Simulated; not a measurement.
# Tc of TiSe2 (P-3m1) from its phonons, part 2 of 2

Each step names its level of theory.

So far, coupling constant λ: step 2 (coupling and resistivity: LDA at its own relaxed cell) 0.383. Also log mean phonon energy ħω_log (meV): step 2 18.3.

## Step 3: Resistivity: PBEsol at its own relaxed cell

The functional sets the lattice constant, the bands and the force constants.

This step: DFT PBEsol, scalar-relativistic, plane waves, PAW.

File input.yaml:

```yaml
crystal:
  lattice:
    - [3.4783619118, 0.0, 0.0]
    - [-1.7391809559, 3.0123497792, 0.0]
    - [0.0, 0.0, 5.9093268182]
  atoms:
    - { symbol: Ti, position: [0.0, 0.0, 0.0] }
    - { symbol: Se, position: [0.3333333333, 0.6666666667, 0.2609807381] }
    - { symbol: Se, position: [0.6666666667, 0.3333333333, 0.7390192619] }
kpoints:
  mp_grid: { grid: [9, 9, 4] }
hamiltonian:
  xc: pbesol
scf:
  occupations: { method: methfessel_paxton, width: 0.2 }
output:
  eigenvalues: true
phonons:
  method: dfpt
  qmesh: [3, 3, 1]
  temperatures: { t_max: 1000, t_step: 50 }
  qpath:
    path:
      - [[0.0, 0.0, 0.0], [0.5, 0.0, 0.0], [0.33333333, 0.33333333, 0.0], [0.0, 0.0, 0.0], [0.0, 0.0, 0.5], [0.5, 0.0, 0.5], [0.33333333, 0.33333333, 0.5], [0.0, 0.0, 0.5]]
      - [[0.5, 0.0, 0.5], [0.5, 0.0, 0.0]]
      - [[0.33333333, 0.33333333, 0.5], [0.33333333, 0.33333333, 0.0]]
    npoints: 10
  electrical_resistivity:
    mesh: [12, 12, 8]
    temperatures: [20.0, 50.0, 80.0, 100.0, 150.0, 200.0, 273.0, 300.0, 400.0, 500.0, 600.0, 800.0]
  superconductivity: { mesh: [12, 12, 8], eliashberg_equations: false }
```

Started as:

```sh
$ dft run input.yaml --threads 8 --pin off --max-ram 16384MiB --backend cpu --events-out ev --progress --plain --runs-dir out
```

Numbers of over 12 decimals in the logs are rounded to 6 here.

The log of the run:

```text
[...]
Crystal: 3 atoms, lattice volume = 61.918 Å³
Basis set: ecut = 420 eV, 1201 PW (Γ), exchange–correlation on 48×48×80 points (8 copies of the dense FFT grid, shifted against one another)
Bands: 27, of which v1, the nominal top of the filled ones, is band 22 counted from 1 (21 counted from 0)
Symmetry: 12 space group operations
k-points: 43 of 324
[...]
SCF iter   1: F=—  HF=-13325.750446 eV  |F-HF|=—  |Δ(HF+E_count)|=         —  Δρ=4.76e-3  dr2=1.79e-2  ethr=1.77e-3  ⟨swp⟩=5.0  Hψ=4185  notcnv=0
[...]
SCF iter   9: F=-13325.747774 eV  HF=-13325.747774 eV  |F-HF|=3.64e-12  |Δ(HF+E_count)|=  1.49e-10  S|Δr|=    0.00e0  Δρ=6.05e-8  dr2=1.13e-12  ethr=1.00e-12  ⟨swp⟩=5.4  Hψ=4646  notcnv=0
SCF 1 converged in 9 iterations: F = -13325.747774 eV  dr2 = 1.13e-12
[...]
NSCF: frozen V_eff on 43 k-points
[...]
SCF iter   1: F=—  HF=-13325.750446 eV  |F-HF|=—  |Δ(HF+E_count)|=         —  Δρ=4.76e-3  dr2=1.79e-2  ethr=1.77e-3  ⟨swp⟩=5.0  Hψ=4185  notcnv=0
[...]
SCF iter   9: F=-13325.747774 eV  HF=-13325.747774 eV  |F-HF|=1.82e-12  |Δ(HF+E_count)|=  1.49e-10  S|Δr|=    0.00e0  Δρ=6.06e-8  dr2=1.15e-12  ethr=1.00e-12  ⟨swp⟩=2.5  Hψ=2361  notcnv=0
SCF 2 converged in 9 iterations: F = -13325.747774 eV  dr2 = 1.15e-12
[...]
SCF converged after 9 iterations
[...]
Free energy (F): -13325.747774 eV
[...]
Internal energy: -13325.748761 eV  (E = F + TS)
E sigma→0 (E₀):  -13325.748020 eV
Entropy (-TS):   0.000987 eV (0.329 meV/atom)
Fermi energy:    10.252981 eV
[...]
--- Band table (eV; the first three rows and the last of 43) ---
  k-point 0: bands = [... 18 lower, 8.0230, 10.5745, 10.7974, 10.7974, 10.8645, 10.9100, 10.9100, 13.7051, ... 1 higher]
  k-point 1: bands = [... 18 lower, 8.0568, 9.0304, 10.7554, 10.7554, 10.7988, 10.7988, 11.4387, 13.9119, ... 1 higher]
  k-point 2: bands = [... 18 lower, 8.0924, 8.0924, 10.6316, 10.6316, 10.7792, 10.7792, 11.5686, 14.1147, ... 1 higher]
  k-point 42: bands = [... 18 lower, 6.3981, 6.9214, 8.1669, 8.1669, 11.5233, 11.5737, 11.5737, 13.9244, ... 1 higher]
[...]
ASR residual: 1.117e-5 → 0.000e0 eV/Å²; symmetrization residual: 1.408e-7 eV/Å²
  ASR residual per site (eV/Å²): 9.78e-6 1.12e-5 1.12e-5
  Γ frequencies (cm⁻¹): 0.00 0.00 0.00 139.72 139.72 183.37 183.37 199.94 317.51
--- Phonons (arbitrary-q DFPT): 3 irreducible q on the 3×3×1 mesh ---
[...]
interpolated dispersion: 93 rows × 9 modes
[...]
--- Electrical resistivity: potentials and phonons of a 3×3×1 supercell ---
[...]
at the Fermi level of each mesh (of a tensor a third of its trace):
[...]
12×12×8                     0.4709              2.6062    0.3949    0.4901          17.193
          6×6×4                     0.4953              2.0208    0.3206    0.4787          17.540
  resistivity on the deck's mesh, µΩ·cm:
[...]
20.00     7.7252e-2              no     6.5840e-2     6.5840e-2     1.0008e-1       1.3956e-1         9.4876e-2
     50.00      3.0034e0              no      3.0300e0      3.0300e0      2.9501e0        4.4974e0          2.9006e0
     80.00      1.0901e1              no      1.0852e1      1.0852e1      1.1001e1        1.3493e1          1.0136e1
    100.00      1.7338e1              no      1.7010e1      1.7010e1      1.7995e1        2.0264e1          1.6024e1
    150.00      3.3921e1              no      3.2458e1      3.2458e1      3.6845e1        3.7442e1          3.1228e1
    200.00      4.9713e1              no      4.7014e1      4.7014e1      5.5111e1        5.4074e1          4.5742e1
    273.00      7.0958e1              no      6.6600e1      6.6600e1      7.9673e1        7.7070e1          6.5301e1
    300.00      7.8299e1              no      7.3374e1      7.3374e1      8.8150e1        8.5201e1          7.2068e1
    400.00      1.0330e2              no      9.6433e1      9.6433e1      1.1704e2        1.1367e2          9.5128e1
    500.00      1.2517e2              no      1.1654e2      1.1654e2      1.4242e2        1.3976e2          1.1533e2
    600.00      1.4428e2              no      1.3397e2      1.3397e2      1.6491e2        1.6367e2          1.3303e2
    800.00      1.7576e2              no      1.6207e2      1.6207e2      2.0313e2        2.0588e2          1.6230e2
[...]
vibrations of 9 cells: unjudged by the run; compare a larger repeat
[...]
--- Superconductivity: potentials and phonons of a 3×3×1 supercell ---
[...]
mesh         λ    ħω_log (meV)  μ* declared at (meV)
        12×12×8    0.3949          17.193               19.500
          6×6×4    0.3206          17.540               19.801
  λ by the species' shares of the modes' patterns: Ti 0.1467, Se 0.2482
[...]
0.08      1.223         1.243             -             -             -             -              -
      0.10      0.778         0.789             -             -             -             -              -
      0.12      0.451         0.458             -             -             -             -              -
      0.13      0.329         0.334             -             -             -             -              -
      0.14      0.232         0.235             -             -             -             -              -
      0.16      0.100         0.102             -             -             -             -              -
      0.20      0.008         0.008             -             -             -             -              -
[...]
vibrations of 9 cells: unjudged by the run; compare a larger repeat
[...]
```

Wall time 81 s (8 threads of Arm Neoverse V1, shared host); peak memory 1.1 GiB.

This step gave:

- volume per atom: 20.64 Å³
- zero point energy: 0.09390 eV/cell
- highest frequency, solved or plainly interpolated: 324.3 cm⁻¹
- Debye temperature (second moment): 335 K
- resistivity at 300 K: 78.3 μΩ cm, mean of the axes
- coupling constant λ: 0.3949
- density of states at the Fermi level: 0.4709 states/eV a spin and cell
- log mean phonon energy ħω_log: 17.19 meV
- transport coupling constant λ_tr: 0.5648, 0.5648, 0.3407 (xx, yy, zz)
- Drude plasma energy: 2.846, 2.846, 2.044 eV (xx, yy, zz)
- resistivity times mean free path: 30.84, 30.84, 48.97 × 10⁻¹⁶ Ω m² (xx, yy, zz)
- second-moment phonon energy ħω₂: 19.5 meV

Transition temperatures:

| μ* | McMillan Tc (K) | Allen–Dynes Tc (K) |
| --- | --- | --- |
| 0.08 | 1.22 | 1.24 |
| 0.1 | 0.778 | 0.789 |
| 0.12 | 0.451 | 0.458 |
| 0.13 | 0.329 | 0.334 |
| 0.14 | 0.232 | 0.235 |
| 0.16 | 0.1 | 0.102 |
| 0.2 | 0.008 | 0.00808 |

## Step 4: Coupling and resistivity: the database cell, unrelaxed

The base functional is run at the starting cell, unrelaxed, so that the lattice constant is the database's and not the functional's.

This step: DFT PBE, scalar-relativistic, plane waves, PAW.

input.yaml, the sections that differ from step 3:

```yaml
crystal:
  lattice:
    - [3.536, 0.0, 0.0]
    - [-1.768, 3.0622658278, 0.0]
    - [0.0, 0.0, 6.004]
  atoms:
    - { symbol: Ti, position: [0.0, 0.0, 0.0] }
    - { symbol: Se, position: [0.3333333333, 0.6666666667, 0.2552] }
    - { symbol: Se, position: [0.6666666667, 0.3333333333, 0.7448] }
hamiltonian:
  xc: pbe
# kpoints, scf, output, phonons: as in step 3
```

The log of the run:

```text
[...]
Crystal: 3 atoms, lattice volume = 65.012 Å³
Basis set: ecut = 420 eV, 1287 PW (Γ), exchange–correlation on 48×48×90 points (8 copies of the dense FFT grid, shifted against one another)
Bands: 27, of which v1, the nominal top of the filled ones, is band 22 counted from 1 (21 counted from 0)
Symmetry: 12 space group operations
k-points: 43 of 324
[...]
SCF iter   1: F=—  HF=-13441.173660 eV  |F-HF|=—  |Δ(HF+E_count)|=         —  Δρ=2.34e-3  dr2=7.48e-3  ethr=1.77e-3  ⟨swp⟩=5.0  Hψ=4254  notcnv=0
[...]
SCF iter   9: F=-13441.173901 eV  HF=-13441.173901 eV  |F-HF|=3.64e-12  |Δ(HF+E_count)|=  6.18e-11  S|Δr|=    0.00e0  Δρ=3.28e-8  dr2=9.87e-13  ethr=1.00e-12  ⟨swp⟩=5.3  Hψ=4576  notcnv=0
SCF 1 converged in 9 iterations: F = -13441.173901 eV  dr2 = 9.87e-13
[...]
SCF iter   1: F=—  HF=-13441.173660 eV  |F-HF|=—  |Δ(HF+E_count)|=         —  Δρ=2.34e-3  dr2=7.48e-3  ethr=1.77e-3  ⟨swp⟩=5.0  Hψ=4254  notcnv=0
[...]
SCF iter   9: F=-13441.173901 eV  HF=-13441.173901 eV  |F-HF|=3.64e-12  |Δ(HF+E_count)|=  6.18e-11  S|Δr|=    0.00e0  Δρ=3.28e-8  dr2=9.80e-13  ethr=1.00e-12  ⟨swp⟩=3.0  Hψ=2493  notcnv=0
SCF 2 converged in 9 iterations: F = -13441.173901 eV  dr2 = 9.80e-13
[...]
SCF converged after 9 iterations
[...]
Free energy (F): -13441.173901 eV
[...]
Internal energy: -13441.175137 eV  (E = F + TS)
E sigma→0 (E₀):  -13441.174210 eV
Entropy (-TS):   0.001236 eV (0.412 meV/atom)
Fermi energy:    9.674086 eV
[...]
--- Band table (eV; the first three rows and the last of 43) ---
  k-point 0: bands = [... 18 lower, 7.3451, 9.8372, 10.1217, 10.1217, 10.1296, 10.1296, 10.3130, 12.9765, ... 1 higher]
  k-point 1: bands = [... 18 lower, 7.3723, 8.4850, 10.0143, 10.0143, 10.1173, 10.1173, 10.7674, 13.1395, ... 1 higher]
  k-point 2: bands = [... 18 lower, 7.4006, 7.4006, 9.9100, 9.9100, 10.1079, 10.1079, 10.8850, 13.3004, ... 1 higher]
  k-point 42: bands = [... 18 lower, 5.8564, 6.5327, 7.5786, 7.5786, 10.7739, 10.9238, 10.9238, 13.0640, ... 1 higher]
[...]
ASR residual: 7.373e-6 → 0.000e0 eV/Å²; symmetrization residual: 1.623e-7 eV/Å²
  ASR residual per site (eV/Å²): 7.37e-6 7.28e-6 7.28e-6
  Γ frequencies (cm⁻¹): 0.00 0.00 0.00 137.92 137.92 173.68 173.68 199.75 302.69
--- Phonons (arbitrary-q DFPT): 3 irreducible q on the 3×3×1 mesh ---
[...]
interpolated dispersion: 93 rows × 9 modes
[...]
--- Electrical resistivity: potentials and phonons of a 3×3×1 supercell ---
[...]
at the Fermi level of each mesh (of a tensor a third of its trace):
[...]
12×12×8                     0.4082              2.0413    0.3641    0.4720          15.859
          6×6×4                     0.5195              1.4623    0.3400    0.4879          16.062
  resistivity on the deck's mesh, µΩ·cm:
[...]
20.00     1.3810e-1              no     1.2007e-1     1.2007e-1     1.7416e-1       2.6419e-1         1.5811e-1
     50.00      5.3191e0              no      5.3160e0      5.3160e0      5.3254e0        8.0892e0          5.0495e0
     80.00      1.8072e1              no      1.7522e1      1.7522e1      1.9174e1        2.2570e1          1.6736e1
    100.00      2.7995e1              no      2.6641e1      2.6641e1      3.0703e1        3.3051e1          2.5862e1
    150.00      5.2764e1              no      4.8860e1      4.8860e1      6.0571e1        5.9034e1          4.8728e1
    200.00      7.5619e1              no      6.9381e1      6.9381e1      8.8095e1        8.3670e1          6.9889e1
    273.00      1.0520e2              no      9.6533e1      9.6533e1      1.2252e2        1.1684e2          9.7334e1
    300.00      1.1505e2              no      1.0575e2      1.0575e2      1.3365e2        1.2827e2          1.0653e2
    400.00      1.4695e2              no      1.3614e2      1.3614e2      1.6857e2        1.6686e2          1.3621e2
    500.00      1.7199e2              no      1.6039e2      1.6039e2      1.9519e2        1.9996e2          1.5957e2
    600.00      1.9141e2              no      1.7935e2      1.7935e2      2.1554e2        2.2826e2          1.7771e2
    800.00      2.1853e2              no      2.0536e2      2.0536e2      2.4488e2        2.7394e2          2.0306e2
[...]
vibrations of 9 cells: unjudged by the run; compare a larger repeat
[...]
--- Superconductivity: potentials and phonons of a 3×3×1 supercell ---
[...]
mesh         λ    ħω_log (meV)  μ* declared at (meV)
        12×12×8    0.3641          15.859               18.033
          6×6×4    0.3400          16.062               18.303
  λ by the species' shares of the modes' patterns: Ti 0.1406, Se 0.2235
[...]
0.08      0.742         0.752             -             -             -             -              -
      0.10      0.432         0.437             -             -             -             -              -
      0.12      0.222         0.225             -             -             -             -              -
      0.13      0.150         0.152             -             -             -             -              -
      0.14      0.097         0.098             -             -             -             -              -
      0.16      0.033         0.033             -             -             -             -              -
      0.20      0.001         0.001             -             -             -             -              -
[...]
vibrations of 9 cells: unjudged by the run; compare a larger repeat
[...]
```

The job ended after 85 s (8 threads; peak memory 1.2 GiB; 10 min of CPU time).

This step gave:

| Item | Value |
| --- | --- |
| volume per atom | 21.67 Å³ |
| zero point energy | 0.09018 eV/cell |
| highest frequency, solved or plainly interpolated | 311.4 cm⁻¹ |
| Debye temperature (second moment) | 322 K |
| resistivity at 300 K | 115.1 μΩ cm, mean of the axes |
| coupling constant λ | 0.3641 |
| density of states at the Fermi level | 0.4082 states/eV a spin and cell |
| log mean phonon energy ħω_log | 15.86 meV |
| transport coupling constant λ_tr | 0.5507, 0.5507, 0.3145 (xx, yy, zz) |
| Drude plasma energy | 2.252, 2.252, 1.535 eV (xx, yy, zz) |
| resistivity times mean free path | 43.96, 43.96, 72.9 × 10⁻¹⁶ Ω m² (xx, yy, zz) |
| second-moment phonon energy ħω₂ | 18.03 meV |

Transition temperatures:

| μ* | McMillan Tc (K) | Allen–Dynes Tc (K) |
| --- | --- | --- |
| 0.08 | 0.742 | 0.752 |
| 0.1 | 0.432 | 0.437 |
| 0.12 | 0.222 | 0.225 |
| 0.13 | 0.15 | 0.152 |
| 0.14 | 0.0967 | 0.0978 |
| 0.16 | 0.033 | 0.0334 |
| 0.2 | 0.00102 | 0.00103 |

The Eliashberg function α²F has structure finer than the step of the table below, so its rows give means over 1 meV, whole bins alone (the curve runs from 0.151 to 38.5 meV). Peaks (meV: height): α²F 12.8: 0.450, 14.9: 0.405, 17.9: 0.374, 21.9: 0.310, 27.6: 0.197, 38.2: 0.0705; α²F tr 12.8: 0.585, 14.9: 0.527, 17.9: 0.489, 21.9: 0.362, 27.6: 0.36, 38.2: 0.110.

Table of Eliashberg function α²F by phonon energy; means over each step:

| phonon energy (meV) | α²F | α²F tr |
| --- | --- | --- |
| 1 | 7.2e-6 | 7.2e-6 |
| 2 | 2.6e-4 | 1.9e-4 |
| 3 | 0.00120 | 0.00102 |
| 4 | 0.00292 | 0.00284 |
| 5 | 0.00496 | 0.00543 |
| 6 | 0.00603 | 0.00749 |
| 7 | 0.00683 | 0.00875 |
| 8 | 0.00823 | 0.0101 |
| 9 | 0.0121 | 0.0132 |
| 10 | 0.0252 | 0.0242 |
| 11 | 0.0590 | 0.0627 |
| 12 | 0.169 | 0.220 |
| 13 | 0.392 | 0.518 |
| 14 | 0.284 | 0.371 |
| 15 | 0.328 | 0.415 |
| 16 | 0.169 | 0.213 |
| 17 | 0.140 | 0.195 |
| 18 | 0.266 | 0.341 |
| 19 | 0.109 | 0.120 |
| 20 | 0.0738 | 0.0905 |
| 21 | 0.103 | 0.125 |
| 22 | 0.152 | 0.183 |
| 23 | 0.0218 | 0.0220 |
| 24 | 0.0335 | 0.0319 |
| 25 | 0.0468 | 0.0535 |
| 26 | 0.0527 | 0.0881 |
| 27 | 0.104 | 0.181 |
| 28 | 0.142 | 0.254 |
| 29 | 0.0706 | 0.108 |
| 30 | 0.0424 | 0.0499 |
| 31 | 0.00752 | 0.00884 |
| 32 | 2.4e-4 | 3.5e-4 |
| 33 | 0.00483 | 0.00578 |
| 34 | 0.0351 | 0.0428 |
| 35 | 0.0548 | 0.0696 |
| 36 | 0.0494 | 0.0668 |
| 37 | 0.0546 | 0.0822 |

The Eliashberg function α²F has structure finer than the step of the table below, so its rows give means over 1 meV, whole bins alone (the curve runs from 0.151 to 38.5 meV). Peaks (meV: height): α²F 12.8: 0.450, 14.9: 0.405, 17.9: 0.374, 21.9: 0.310, 27.6: 0.197, 38.2: 0.0705; Ti 12.8: 0.212, 14.9: 0.18, 21.9: 0.111, 27.6: 0.0917, 38.2: 0.0609; Se 12.8: 0.238, 14.6: 0.234, 17.9: 0.344, 21.9: 0.200, 27.6: 0.105.

Table of Eliashberg function α²F by phonon energy; means over each step:

| phonon energy (meV) | α²F | Ti | Se |
| --- | --- | --- | --- |
| 1 | 7.2e-6 | 0 | 7.2e-6 |
| 2 | 2.6e-4 | 3.9e-5 | 1.9e-4 |
| 3 | 0.00120 | 2.5e-4 | 9.4e-4 |
| 4 | 0.00292 | 7.0e-4 | 0.00220 |
| 5 | 0.00496 | 0.00120 | 0.00376 |
| 6 | 0.00603 | 0.00149 | 0.00451 |
| 7 | 0.00683 | 0.00177 | 0.00505 |
| 8 | 0.00823 | 0.00222 | 0.00601 |
| 9 | 0.0121 | 0.00357 | 0.00851 |
| 10 | 0.0252 | 0.00877 | 0.0164 |
| 11 | 0.0590 | 0.0244 | 0.0347 |
| 12 | 0.169 | 0.0762 | 0.0930 |
| 13 | 0.392 | 0.184 | 0.207 |
| 14 | 0.284 | 0.101 | 0.183 |
| 15 | 0.328 | 0.138 | 0.190 |
| 16 | 0.169 | 0.0732 | 0.0953 |
| 17 | 0.140 | 0.0270 | 0.113 |
| 18 | 0.266 | 0.0272 | 0.239 |
| 19 | 0.109 | 0.0165 | 0.0923 |
| 20 | 0.0738 | 0.0207 | 0.0532 |
| 21 | 0.103 | 0.0268 | 0.0762 |
| 22 | 0.152 | 0.0500 | 0.102 |
| 23 | 0.0218 | 0.00577 | 0.0160 |
| 24 | 0.0335 | 0.0143 | 0.0192 |
| 25 | 0.0468 | 0.0211 | 0.0257 |
| 26 | 0.0527 | 0.0260 | 0.0267 |
| 27 | 0.104 | 0.0514 | 0.0528 |
| 28 | 0.142 | 0.0710 | 0.0706 |
| 29 | 0.0706 | 0.0413 | 0.0293 |
| 30 | 0.0424 | 0.0268 | 0.0155 |
| 31 | 0.00752 | 0.00508 | 0.00244 |
| 32 | 2.4e-4 | 1.6e-4 | 7.5e-5 |
| 33 | 0.00483 | 0.00355 | 0.00127 |
| 34 | 0.0351 | 0.0266 | 0.00844 |
| 35 | 0.0548 | 0.0424 | 0.0124 |
| 36 | 0.0494 | 0.0399 | 0.00944 |
| 37 | 0.0546 | 0.0454 | 0.00917 |

## Step 5: Outcome

| Property | Result |
| --- | --- |
| meshes | q 3×3×1, k 9×9×4, scattering 12×12×8 |
| coupling constant λ | 0.364 |
| log mean phonon energy ħω_log | 15.9 meV |
| Allen–Dynes Tc at μ* = 0.1 | 0.437 K |
| Allen–Dynes Tc at μ* = 0.13 | 0.152 K |

What this shows: In the last run (PBE, database cell, q 3×3×1, k 9×9×4, scattering 12×12×8), with λ = 0.36 and ħω_log = 15.9 meV, Tc at μ* = 0.13 is 0.15 K by McMillan's formula and 0.15 K by Allen and Dynes's. Raising μ* from 0.10 to 0.16 lowers the Allen–Dynes value from 0.44 to 0.033 K. By the run's own test λ is not converged in the fine mesh: it moves by 7 % between the two finest, and by up to 25 % in the other runs. The run's transport test calls it not converged in the mesh; ρ(300 K) moves by 74 % in the component that moves most. These meshes are coarse. Over the runs, λ takes the values 0.383, 0.395 and 0.364, in the order shown. The q mesh has one point along an axis, so branches along it are rough. The crystal may be a metal at this level alone.  μ* is a typed number, phonons are harmonic, and spin fluctuations are left out; at μ* = 0.13 McMillan's formula turns 1 % in λ into about 9.5 % in Tc.

[Logs are printed without paths, hosts, clocks, repeated set-up lines and the standing remarks that a program may print on its own settings, such as how far it seeks lower states.]

[Hosts, paths, dates, database ids (printed as entryN), source tags and the programs' standing remarks are cut or masked in the printed files.]
